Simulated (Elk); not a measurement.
## ZrC: what the settings do to the optical spectrum

Settings are changed, step by step, from a base run on ZrC. The cell comes from an older database entry, whose edges can differ from later determinations, mostly by under a per cent.

Calculated with Elk 11.2.3 (patched build); DFT, LDA, all-electron APW+lo, Dirac cores, scalar-relativistic bands, independent-particle optical response without local fields.

The database entry behind the starting cell differs from later determinations by our own check (an axis about 0.7 % long against later determinations), so it need not match the best structure at ambient conditions.

### Step 1. The starting structure

Symmetry: Fm-3m, No. 225, cubic system. Conventional cell: a = 4.730 Å, b = 4.730 Å, c = 4.730 Å, α = 90.00°, β = 90.00°, γ = 90.00°. Nearest to Zr lie 6 C at 2.37 Å. Nearest to C lie 6 Zr at 2.37 Å. Farther neighbours are not listed.

Coordinates:

```cif
data_structure
_symmetry_space_group_name_H-M 'Fm-3m'
_symmetry_Int_Tables_number 225
_cell_length_a 4.7300
_cell_length_b 4.7300
_cell_length_c 4.7300
_cell_angle_alpha 90.000
_cell_angle_beta 90.000
_cell_angle_gamma 90.000
_cell_volume 105.82
loop_
_atom_site_label
_atom_site_type_symbol
_atom_site_symmetry_multiplicity
_atom_site_Wyckoff_symbol
_atom_site_fract_x
_atom_site_fract_y
_atom_site_fract_z
_atom_site_occupancy
Zr1 Zr 4 b 0.50000 0.00000 0.00000 1
C1 C 4 a 0.00000 0.00000 0.00000 1
```

### Step 2. Ground state

First the ground state: is it a metal or has it a gap?

This step: DFT, LDA, all-electron APW+lo, Dirac cores, scalar-relativistic bands, ground state (Elk 11.2.3 (patched build)).

elk.in

```
tasks
  0
  120

xctype
  3

nempty
  12

lorbcnd
  .true.

rgkmax
  7.0

swidth
  0.0018375

maxscl
  100

epsengy
  1e-05

sppath
  './'

avec
  0.000000000000 4.469202284740 4.469202284740
  4.469202284740 0.000000000000 4.469202284740
  4.469202284740 4.469202284740 0.000000000000

atoms
  2
  'Zr.in'
  1
  0.500000000000 0.500000000000 0.500000000000   0.000 0.000 0.000
  'C.in'
  1
  0.000000000000 0.000000000000 0.000000000000   0.000 0.000 0.000

ngridk
  11 11 11
```

Launch:

```sh
$ OMP_NUM_THREADS=4 elk
```

Numbers of over 12 decimals in the logs are rounded to 6 here.

The log of the run:

```text
┌─────────────────────────┐
│ Elk code version 11.2.3 │
└─────────────────────────┘

All units are atomic (Hartree, Bohr, etc.)

┌─────────────────────────────────────────────────┐
│ Ground-state run starting from atomic densities │
└─────────────────────────────────────────────────┘

Lattice vectors :
   0.000000000       4.469202285       4.469202285
   4.469202285       0.000000000       4.469202285
   4.469202285       4.469202285       0.000000000

Reciprocal lattice vectors :
 -0.7029425954      0.7029425954      0.7029425954
[...]
Charges :
 core                        :    30.00000000
 valence                     :    16.00000000
 interstitial                :    2.688464459
 muffin-tins (core leakage)
  species : 1 (Zr)
   atom 1                    :    38.10842320     ( -0.2310832382E-05)
  species : 2 (C)
   atom 1                    :    5.203112338     ( -0.2294824792E-06)
 total in muffin-tins        :    43.31153554
 total calculated charge     :    46.00021726
 total charge                :    46.00000000
 error                       :   0.2172586413E-03

┌──────────────────────────────┐
│ Self-consistent loop stopped │
└──────────────────────────────┘

Wrote STATE.OUT
[key lines of the parts left out:]
total energy                :     -3633.1874443731
```

The job ended after 6 s (4 threads of Arm Neoverse V1, shared host; peak memory 0.07 GiB).

This step gave:

* total energy: -3633 Ha
* Fermi energy: 9.678 eV
* DOS at the Fermi level: 0.4141 states/eV/cell

There are states at the Fermi level within the smearing, so the occupations stay smeared and the carriers get a Drude term.

### Step 3. Independent particles

With the density converged, the vertical transitions are summed over the zone.

This step: DFT, LDA, all-electron APW+lo, Dirac cores, scalar-relativistic bands, independent-particle optical response without local fields (Elk 11.2.3 (patched build)).

elk.in: that of step 2 with these lines changed.

```diff
@@ -1,4 +1,9 @@
 tasks
-  0
-  120
+  121
+
+optcomp
+  1 1
+
+intraband
+  .true.
 
@@ -17,9 +22,7 @@
 swidth
-  0.0018375
+  0.0055124
 
-maxscl
-  100
-
-epsengy
-  1e-05
+wplot
+  400 100 0
+  0.0 0.58799
```

Launch:

```sh
$ OMP_NUM_THREADS=4 elk
```

The log of the run:

```text
┌─────────────────────────────────┐
│ Elk code version 11.2.3 started │
└─────────────────────────────────┘

┌────────────────────┐
│ Current task : 121 │
└────────────────────┘

Info(findsymcrys): atomic basis shift (lattice) :
  0.5000000000      0.5000000000      0.5000000000
See GEOMETRY.OUT for new atomic positions

Info(dielectric):
 dielectric tensor written to EPSILON_ij.OUT
 optical conductivity written to SIGMA_ij.OUT
 plasma frequency written to PLASMA_ij.OUT
 for components
  i = 1, j = 1

┌──────────────────┐
│ Elk code stopped │
└──────────────────┘
```

The job ended after 1.3 s (4 threads; peak memory 0.03 GiB).

This step gave:

| Property | Result |
| --- | --- |
| Drude plasma energy, first axis | 3.254 eV |

Sum at mesh points, not converged in k. Im ε, E ∥ x against photon energy; read off at these points:

| photon energy (eV) | Im ε, E ∥ x |
| --- | --- |
| 0.5 | 74.1 |
| 1.0 | 24.7 |
| 1.5 | 17.6 |
| 2.0 | 16.6 |
| 2.5 | 10.1 |
| 3.0 | 13.6 |
| 3.5 | 11.3 |
| 4.0 | 11.0 |
| 4.5 | 9.82 |
| 5.0 | 8.80 |
| 5.5 | 8.29 |
| 6.0 | 9.24 |
| 6.5 | 7.67 |
| 7.0 | 6.76 |
| 7.5 | 8.49 |
| 8.0 | 5.11 |
| 8.5 | 5.20 |
| 9.0 | 5.04 |
| 9.5 | 4.44 |
| 10.0 | 5.02 |
| 10.5 | 3.90 |
| 11.0 | 2.93 |
| 11.5 | 2.08 |
| 12.0 | 1.51 |
| 12.5 | 1.63 |
| 13.0 | 1.86 |
| 13.5 | 1.56 |
| 14.0 | 1.14 |
| 14.5 | 1.17 |
| 15.0 | 1.01 |
| 15.5 | 1.26 |

The Im ε, E ∥ x has a distinct peak at 0.520 eV. 

### Step 4. Ground state with PBE

The potential changes, so the ground state is converged anew from the last density.

This step: DFT, PBE, all-electron APW+lo, Dirac cores, scalar-relativistic bands, ground state (Elk 11.2.3 (patched build)).

elk.in: that of step 3 with these lines changed.

```diff
@@ -1,12 +1,7 @@
 tasks
-  121
-
-optcomp
-  1 1
-
-intraband
-  .true.
+  1
+  120
 
 xctype
-  3
+  20
 
@@ -22,7 +17,9 @@
 swidth
-  0.0055124
+  0.0018375
 
-wplot
-  400 100 0
-  0.0 0.58799
+maxscl
+  100
+
+epsengy
+  1e-05
```

Launch:

```sh
$ OMP_NUM_THREADS=4 elk
```

The log of the run:

```text
clear             :     -448.84442821302
 electron-nuclear            :     -7907.9628904630
 Hartree                     :      1087.7981282823
 Madelung                    :     -4397.5325163845
 xc potential                :     -154.33135383980
 exchange                    :     -117.39242094932
 correlation                 :     -2.266673
 electron entropic           :    -0.12293598368307E-03
 total energy                :     -3636.0717825541

Density of states at Fermi energy :    11.26925890
 (states/Hartree/unit cell)

[...]
Charges :
 core                        :    30.00000000
 valence                     :    16.00000000
 interstitial                :    2.692201332
 muffin-tins (core leakage)
  species : 1 (Zr)
   atom 1                    :    38.08574019     (  0.2572696779E-05)
  species : 2 (C)
   atom 1                    :    5.222058473     (  0.3497222966E-05)
 total in muffin-tins        :    43.30779867
 total calculated charge     :    46.00021098
 total charge                :    46.00000000
 error                       :   0.2109767394E-03

┌──────────────────────────────┐
│ Self-consistent loop stopped │
└──────────────────────────────┘

Wrote STATE.OUT
[key lines of the parts left out:]
total energy                :     -3637.3803784434
```

Run time: 8.4 s. Hardware: 4 threads; peak memory 0.08 GiB; 24 s of CPU time.

Read-outs, printed or worked out from the files:

| Quantity | Value |
| --- | --- |
| total energy | -3637 Ha |
| Fermi energy | 9.927 eV |
| DOS at the Fermi level | 0.4087 states/eV/cell |

### Step 5. Functional PBE

The cell stays as it is, so only the potential changes with the functional.

This step: DFT, PBE, all-electron APW+lo, Dirac cores, scalar-relativistic bands, independent-particle optical response without local fields (Elk 11.2.3 (patched build)).

elk.in: that of step 4 with these lines changed.

```diff
@@ -1,4 +1,9 @@
 tasks
-  1
-  120
+  121
+
+optcomp
+  1 1
+
+intraband
+  .true.
 
@@ -17,9 +22,7 @@
 swidth
-  0.0018375
+  0.0055124
 
-maxscl
-  100
-
-epsengy
-  1e-05
+wplot
+  400 100 0
+  0.0 0.58799
```

Launch:

```sh
$ OMP_NUM_THREADS=4 elk
```

The log of the run:

```text
┌─────────────────────────────────┐
│ Elk code version 11.2.3 started │
└─────────────────────────────────┘

Info(readinput): the functional depends on the density's gradient
 muffin-tin radial points multiplied by    2.00000
 (not where nrmtscf is given)

┌────────────────────┐
│ Current task : 121 │
└────────────────────┘

Info(findsymcrys): atomic basis shift (lattice) :
  0.5000000000      0.5000000000      0.5000000000
See GEOMETRY.OUT for new atomic positions

Info(dielectric):
 dielectric tensor written to EPSILON_ij.OUT
 optical conductivity written to SIGMA_ij.OUT
 plasma frequency written to PLASMA_ij.OUT
 for components
  i = 1, j = 1

┌──────────────────┐
│ Elk code stopped │
└──────────────────┘
```

Wall time 1.4 s (4 threads); peak memory 0.03 GiB.

The runs together. Table of Im ε by photon energy; read off at these points:

| photon energy (eV) | base run | functional PBE |
| --- | --- | --- |
| 0.5 | 74.1 | 73.3 |
| 1.0 | 24.7 | 23.9 |
| 1.5 | 17.6 | 18.3 |
| 2.0 | 16.6 | 16.3 |
| 2.5 | 10.1 | 10.1 |
| 3.0 | 13.6 | 13.7 |
| 3.5 | 11.3 | 11.3 |
| 4.0 | 11.0 | 10.8 |
| 4.5 | 9.82 | 10.0 |
| 5.0 | 8.80 | 9.01 |
| 5.5 | 8.29 | 8.55 |
| 6.0 | 9.24 | 9.02 |
| 6.5 | 7.67 | 7.88 |
| 7.0 | 6.76 | 6.70 |
| 7.5 | 8.49 | 7.80 |
| 8.0 | 5.11 | 5.22 |
| 8.5 | 5.20 | 5.27 |
| 9.0 | 5.04 | 5.07 |
| 9.5 | 4.44 | 4.57 |
| 10.0 | 5.02 | 5.02 |
| 10.5 | 3.90 | 3.80 |
| 11.0 | 2.93 | 2.84 |
| 11.5 | 2.08 | 2.07 |
| 12.0 | 1.51 | 1.44 |
| 12.5 | 1.63 | 1.50 |
| 13.0 | 1.86 | 1.66 |
| 13.5 | 1.56 | 1.67 |
| 14.0 | 1.14 | 1.35 |
| 14.5 | 1.17 | 1.23 |
| 15.0 | 1.01 | 0.933 |
| 15.5 | 1.26 | 1.30 |

The Drude plasma energy along the first axis stays at 3.25 eV, at 1.4 times the base run's time with the bands' step included (this step alone took 1.4 s, against 1.3 s).

### Step 6. Ground state with TB-mBJ

This step: DFT, mBJ, all-electron APW+lo, Dirac cores, scalar-relativistic bands, ground state (Elk 11.2.3 (patched build)).

elk.in: that of step 5 with these lines changed.

```diff
@@ -1,12 +1,10 @@
 tasks
-  121
-
-optcomp
-  1 1
-
-intraband
-  .true.
+  1
+  120
 
 xctype
-  20
+  100 208 12
+
+metagga
+  .true.
 
@@ -22,7 +20,9 @@
 swidth
-  0.0055124
+  0.0018375
 
-wplot
-  400 100 0
-  0.0 0.58799
+maxscl
+  100
+
+epsengy
+  1e-05
```

Launch:

```sh
$ OMP_NUM_THREADS=4 elk
```

The log of the run:

```text
2542133252
 Madelung                    :     -4400.5388545449
 xc potential                :     -159.08480052579
 exchange                    :      0.000000
 correlation                 :      0.000000
 electron entropic           :    -0.12102073092765E-03
 total energy                :     -3514.5491995095

Density of states at Fermi energy :    11.10621681
 (states/Hartree/unit cell)

Estimated indirect band gap :   0.8507031525E-03
 from k-point 17 to k-point 2
Estimated direct band gap   :   0.9795975301E-02
 at k-point 2

[...]
valence                     :    16.00000000
 interstitial                :    2.677665456
 muffin-tins (core leakage)
  species : 1 (Zr)
   atom 1                    :    38.07525144     (  0.2580948554E-05)
  species : 2 (C)
   atom 1                    :    5.247083106     (  0.3111240660E-05)
 total in muffin-tins        :    43.32233454
 total calculated charge     :    46.00033805
 total charge                :    46.00000000
 error                       :   0.3380476909E-03

Tran-Blaha '09 constant c :    1.188805653

┌──────────────────────────────┐
│ Self-consistent loop stopped │
└──────────────────────────────┘

Wrote STATE.OUT
[key lines of the parts left out:]
total energy                :     -3517.5025467842
```

Run time: 25 s. Hardware: 4 threads; peak memory 0.15 GiB.

This step gave:

| Item | Value |
| --- | --- |
| Fermi energy | 9.897 eV |
| DOS at the Fermi level | 0.2097 states/eV/cell |

### Step 7. Functional TB-mBJ

The TB-mBJ potential is a meta-GGA potential fitted to gaps; it has no energy functional, so it serves for bands and spectra only.

This step: DFT, mBJ, all-electron APW+lo, Dirac cores, scalar-relativistic bands, independent-particle optical response without local fields (Elk 11.2.3 (patched build)).

elk.in: that of step 6 with these lines changed.

```diff
@@ -1,4 +1,9 @@
 tasks
-  1
-  120
+  121
+
+optcomp
+  1 1
+
+intraband
+  .true.
 
@@ -20,9 +25,7 @@
 swidth
-  0.0018375
+  0.0055124
 
-maxscl
-  100
-
-epsengy
-  1e-05
+wplot
+  400 100 0
+  0.0 0.58799
```

Launch:

```sh
$ OMP_NUM_THREADS=4 elk
```

The log of the run:

```text
┌─────────────────────────────────┐
│ Elk code version 11.2.3 started │
└─────────────────────────────────┘

Info(readinput): parameters set by metagga option
 lmaxi : 2
 gmaxvr :    16.00000000
 nrmtscf :    3.000000000
 msmgmt : 4
 epspot :    1000000.000
 epsengy :   0.1000000000E-05
 rminall :   0.1000000000E-04

┌────────────────────┐
│ Current task : 121 │
└────────────────────┘

Info(findsymcrys): atomic basis shift (lattice) :
  0.5000000000      0.5000000000      0.5000000000
See GEOMETRY.OUT for new atomic positions

Info(dielectric):
 dielectric tensor written to EPSILON_ij.OUT
 optical conductivity written to SIGMA_ij.OUT
 plasma frequency written to PLASMA_ij.OUT
 for components
  i = 1, j = 1

┌──────────────────┐
│ Elk code stopped │
└──────────────────┘
```

The job ended after 1.5 s (4 threads; peak memory 0.04 GiB).

Numbers from this step:

| Property | Result |
| --- | --- |
| Drude plasma energy, first axis | 3.154 eV |

TB-mBJ gaps from this build of Elk lie 0.1 to 0.25 eV off published all-electron values in test cases.

The Im ε has structure finer than the step of the table below, so its rows give means over 0.5 eV, whole bins alone (the curve runs from 0.32 to 16.0 eV). Peaks (eV: height): functional TB-mBJ 0.64: 64.5.

The runs together. Table of Im ε by photon energy; means over each step:

| photon energy (eV) | base run | functional TB-mBJ |
| --- | --- | --- |
| 1.0 | 28.5 | 30.2 |
| 1.5 | 18.3 | 18.2 |
| 2.0 | 16.3 | 15.0 |
| 2.5 | 10.8 | 10.0 |
| 3.0 | 12.7 | 12.3 |
| 3.5 | 10.7 | 10.4 |
| 4.0 | 10.8 | 10.9 |
| 4.5 | 10.1 | 9.70 |
| 5.0 | 8.99 | 8.92 |
| 5.5 | 8.60 | 8.22 |
| 6.0 | 9.50 | 9.02 |
| 6.5 | 8.02 | 9.06 |
| 7.0 | 6.86 | 7.05 |
| 7.5 | 8.05 | 8.16 |
| 8.0 | 5.65 | 6.67 |
| 8.5 | 5.04 | 4.97 |
| 9.0 | 4.91 | 5.37 |
| 9.5 | 4.63 | 4.57 |
| 10.0 | 5.11 | 3.89 |
| 10.5 | 3.90 | 3.26 |
| 11.0 | 2.74 | 2.47 |
| 11.5 | 2.03 | 1.94 |
| 12.0 | 1.54 | 1.51 |
| 12.5 | 1.66 | 1.53 |
| 13.0 | 1.83 | 1.60 |
| 13.5 | 1.62 | 1.73 |
| 14.0 | 1.18 | 1.49 |
| 14.5 | 1.13 | 1.39 |
| 15.0 | 1.04 | 1.07 |
| 15.5 | 1.36 | 1.14 |

The Drude plasma energy along the first axis goes from 3.25 to 3.15 eV, at 3.6 times the base run's time with the bands' step included (this step alone took 1.5 s, against 1.3 s).

### Step 8. Ground state with TB-mBJ and spin-orbit coupling

This step: DFT, mBJ, all-electron APW+lo, Dirac cores, scalar-relativistic bands with second-variational spin-orbit coupling, ground state (Elk 11.2.3 (patched build)).

elk.in: that of step 7 with these lines changed.

```diff
@@ -1,9 +1,4 @@
 tasks
-  121
-
-optcomp
-  1 1
-
-intraband
-  .true.
+  1
+  120
 
@@ -24,8 +19,16 @@
 
+spinorb
+  .true.
+
+cmagz
+  .true.
+
 swidth
-  0.0055124
+  0.0018375
 
-wplot
-  400 100 0
-  0.0 0.58799
+maxscl
+  100
+
+epsengy
+  1e-05
```

Launch:

```sh
$ OMP_NUM_THREADS=4 elk
```

The log of the run:

```text

  species : 2 (C)
   atom 1                    :   0.1237108878E-24
 total in muffin-tins        :  -0.7831365889E-23
 total moment                :  -0.7096315059E-23

Tran-Blaha '09 constant c :    1.188710342

RMS change in Kohn-Sham potential (target) :   0.5702161756E-01 (   1000000.000    )
Absolute change in total energy (target)   :   0.7479063015E-04 (  0.1000000000E-04)

[... 0 loops left out ...]

┌─────────────────┐
│ Loop number : 3 │
└─────────────────┘

Energies :
 Fermi                       :     0.363918
[...]
total in muffin-tins        :    43.32214947
 total calculated charge     :    46.00033812
 total charge                :    46.00000000
 error                       :   0.3381217641E-03

Moments :
 interstitial                :   0.8639501928E-24
 muffin-tins
  species : 1 (Zr)
   atom 1                    :  -0.4239777228E-23
  species : 2 (C)
   atom 1                    :   0.2361475534E-25
 total in muffin-tins        :  -0.4216162473E-23
 total moment                :  -0.3352212280E-23

Tran-Blaha '09 constant c :    1.188710554

┌──────────────────────────────┐
│ Self-consistent loop stopped │
└──────────────────────────────┘

Wrote STATE.OUT
[key lines of the parts left out:]
total energy                :     -3517.5047631933
```

Run time: 33 s. Hardware: 4 threads; peak memory 0.35 GiB; 2 min of CPU time.

Read-outs, printed or worked out from the files:

- Fermi energy: 9.903 eV
- DOS at the Fermi level: 0.2102 states/eV/cell
- total moment: -3.35e-24 μB

### Step 9. Spin-orbit coupling, TB-mBJ

Spin-orbit coupling splits p, d and f bands, most on heavy atoms, and doubles the states to solve for.

This step: DFT, mBJ, all-electron APW+lo, Dirac cores, scalar-relativistic bands with second-variational spin-orbit coupling, independent-particle optical response without local fields (Elk 11.2.3 (patched build)).

elk.in: that of step 8 with these lines changed.

```diff
@@ -1,4 +1,9 @@
 tasks
-  1
-  120
+  121
+
+optcomp
+  1 1
+
+intraband
+  .true.
 
@@ -26,9 +31,7 @@
 swidth
-  0.0018375
+  0.0055124
 
-maxscl
-  100
-
-epsengy
-  1e-05
+wplot
+  400 100 0
+  0.0 0.58799
```

Launch:

```sh
$ OMP_NUM_THREADS=4 elk
```

The log of the run:

```text
┌─────────────────────────────────┐
│ Elk code version 11.2.3 started │
└─────────────────────────────────┘

Info(readinput): parameters set by metagga option
 lmaxi : 2
 gmaxvr :    16.00000000
 nrmtscf :    3.000000000
 msmgmt : 4
 epspot :    1000000.000
 epsengy :   0.1000000000E-05
 rminall :   0.1000000000E-04

┌────────────────────┐
│ Current task : 121 │
└────────────────────┘

Warning(chksvso): spin-orbit splittings by the second variation are low [figures from our tests cut]: local-orbitals by j (lorbdm 7 and 8, zora) mend levels alone

Info(findsymcrys): atomic basis shift (lattice) :
  0.5000000000      0.5000000000      0.5000000000
See GEOMETRY.OUT for new atomic positions

Info(dielectric):
 dielectric tensor written to EPSILON_ij.OUT
 optical conductivity written to SIGMA_ij.OUT
 plasma frequency written to PLASMA_ij.OUT
 for components
  i = 1, j = 1

┌──────────────────┐
│ Elk code stopped │
└──────────────────┘
```

The job ended after 5 s (4 threads; peak memory 0.04 GiB; 20 s of CPU time).

Numbers from this step:

- Drude plasma energy, first axis: 3.104 eV

TB-mBJ gaps from this build of Elk lie 0.1 to 0.25 eV off published all-electron values in test cases.

The Im ε has structure finer than the step of the table below, so its rows give means over 0.5 eV, whole bins alone (the curve runs from 0.32 to 16.0 eV). Peaks (eV: height): functional TB-mBJ 0.64: 64.5; spin-orbit coupling, TB-mBJ 0.64: 64.7.

The runs together. Im ε against photon energy; means over each step:

| photon energy (eV) | functional TB-mBJ | spin-orbit coupling, TB-mBJ |
| --- | --- | --- |
| 1.0 | 30.2 | 30.6 |
| 1.5 | 18.2 | 18.4 |
| 2.0 | 15.0 | 15.1 |
| 2.5 | 10.0 | 10.1 |
| 3.0 | 12.3 | 12.3 |
| 3.5 | 10.4 | 10.4 |
| 4.0 | 10.9 | 10.9 |
| 4.5 | 9.70 | 9.69 |
| 5.0 | 8.92 | 8.91 |
| 5.5 | 8.22 | 8.23 |
| 6.0 | 9.02 | 9.03 |
| 6.5 | 9.06 | 9.03 |
| 7.0 | 7.05 | 7.08 |
| 7.5 | 8.16 | 8.13 |
| 8.0 | 6.67 | 6.69 |
| 8.5 | 4.97 | 5.01 |
| 9.0 | 5.37 | 5.37 |
| 9.5 | 4.57 | 4.55 |
| 10.0 | 3.89 | 3.88 |
| 10.5 | 3.26 | 3.25 |
| 11.0 | 2.47 | 2.47 |
| 11.5 | 1.94 | 1.94 |
| 12.0 | 1.51 | 1.51 |
| 12.5 | 1.53 | 1.53 |
| 13.0 | 1.60 | 1.60 |
| 13.5 | 1.73 | 1.73 |
| 14.0 | 1.49 | 1.49 |
| 14.5 | 1.39 | 1.39 |
| 15.0 | 1.07 | 1.07 |
| 15.5 | 1.14 | 1.14 |

Against “functional TB-mBJ”: The Drude plasma energy along the first axis goes from 3.15 to 3.10 eV, at 1.5 times that run's time with the bands' step included (this step alone took 5 s, against 1.5 s).

### Step 10. Runs side by side

Times include the step that made the bands; memory is that of the last step alone.

Times are for 4 threads of Arm Neoverse V1, shared host. The runs compared:

| no. | run | Drude plasma energy, first axis (eV) | time | memory (GiB) |
| --- | --- | --- | --- | --- |
| 1 | independent particles | 3.254 | 7.3 s | 0.03 |
| 2 | functional PBE | 3.254 | 9.9 s | 0.03 |
| 3 | functional TB-mBJ | 3.154 | 26 s | 0.04 |
| 4 | spin-orbit coupling, TB-mBJ | 3.104 | 38 s | 0.04 |

### Step 11. What came out

```yaml
drude_plasma_energy_first_axis: 3.25 eV
```

In words: The Drude plasma energy along the first axis moves most in “functional TB-mBJ” (-3 %) and “spin-orbit coupling, TB-mBJ, against functional TB-mBJ” (-2 %). It changes by under 1 % in “functional PBE”. Along x the bare Drude plasma energy is 3.3 eV; Re ε first rises through zero at 0.39 eV, far lower, because interband transitions screen the carriers. Im ε is 69 there, so the loss peak at that energy is weak. Across the runs of step 10 the Drude plasma energy, first axis runs from 3.10 eV (spin-orbit coupling, TB-mBJ) to 3.25 eV (functional PBE), while the wall time spans a factor of 5.2. The carriers' damping of 0.15 eV is typed, not computed; at 0.8 eV the carriers give 7 % of Im ε along the first axis; the rest comes from the sum over bands, which at low energy also holds close bands and the noise of the mesh. In the base run the sum runs over mesh points 0.21 Å⁻¹ apart with no interpolation, so peaks are partly noise of the mesh, and the Drude plasma energy, a sum over the Fermi surface, isn't converged.

[Machine, clock and banner lines and Python warnings are left out of the logs.]

[Logs are printed without paths, hosts, clocks, repeated set-up lines and the standing remarks that a program may print on its own settings, such as how far it seeks lower states.]

[Hosts, paths, dates, database ids (printed as entryN), source tags and the programs' standing remarks are cut or masked in the printed files.]
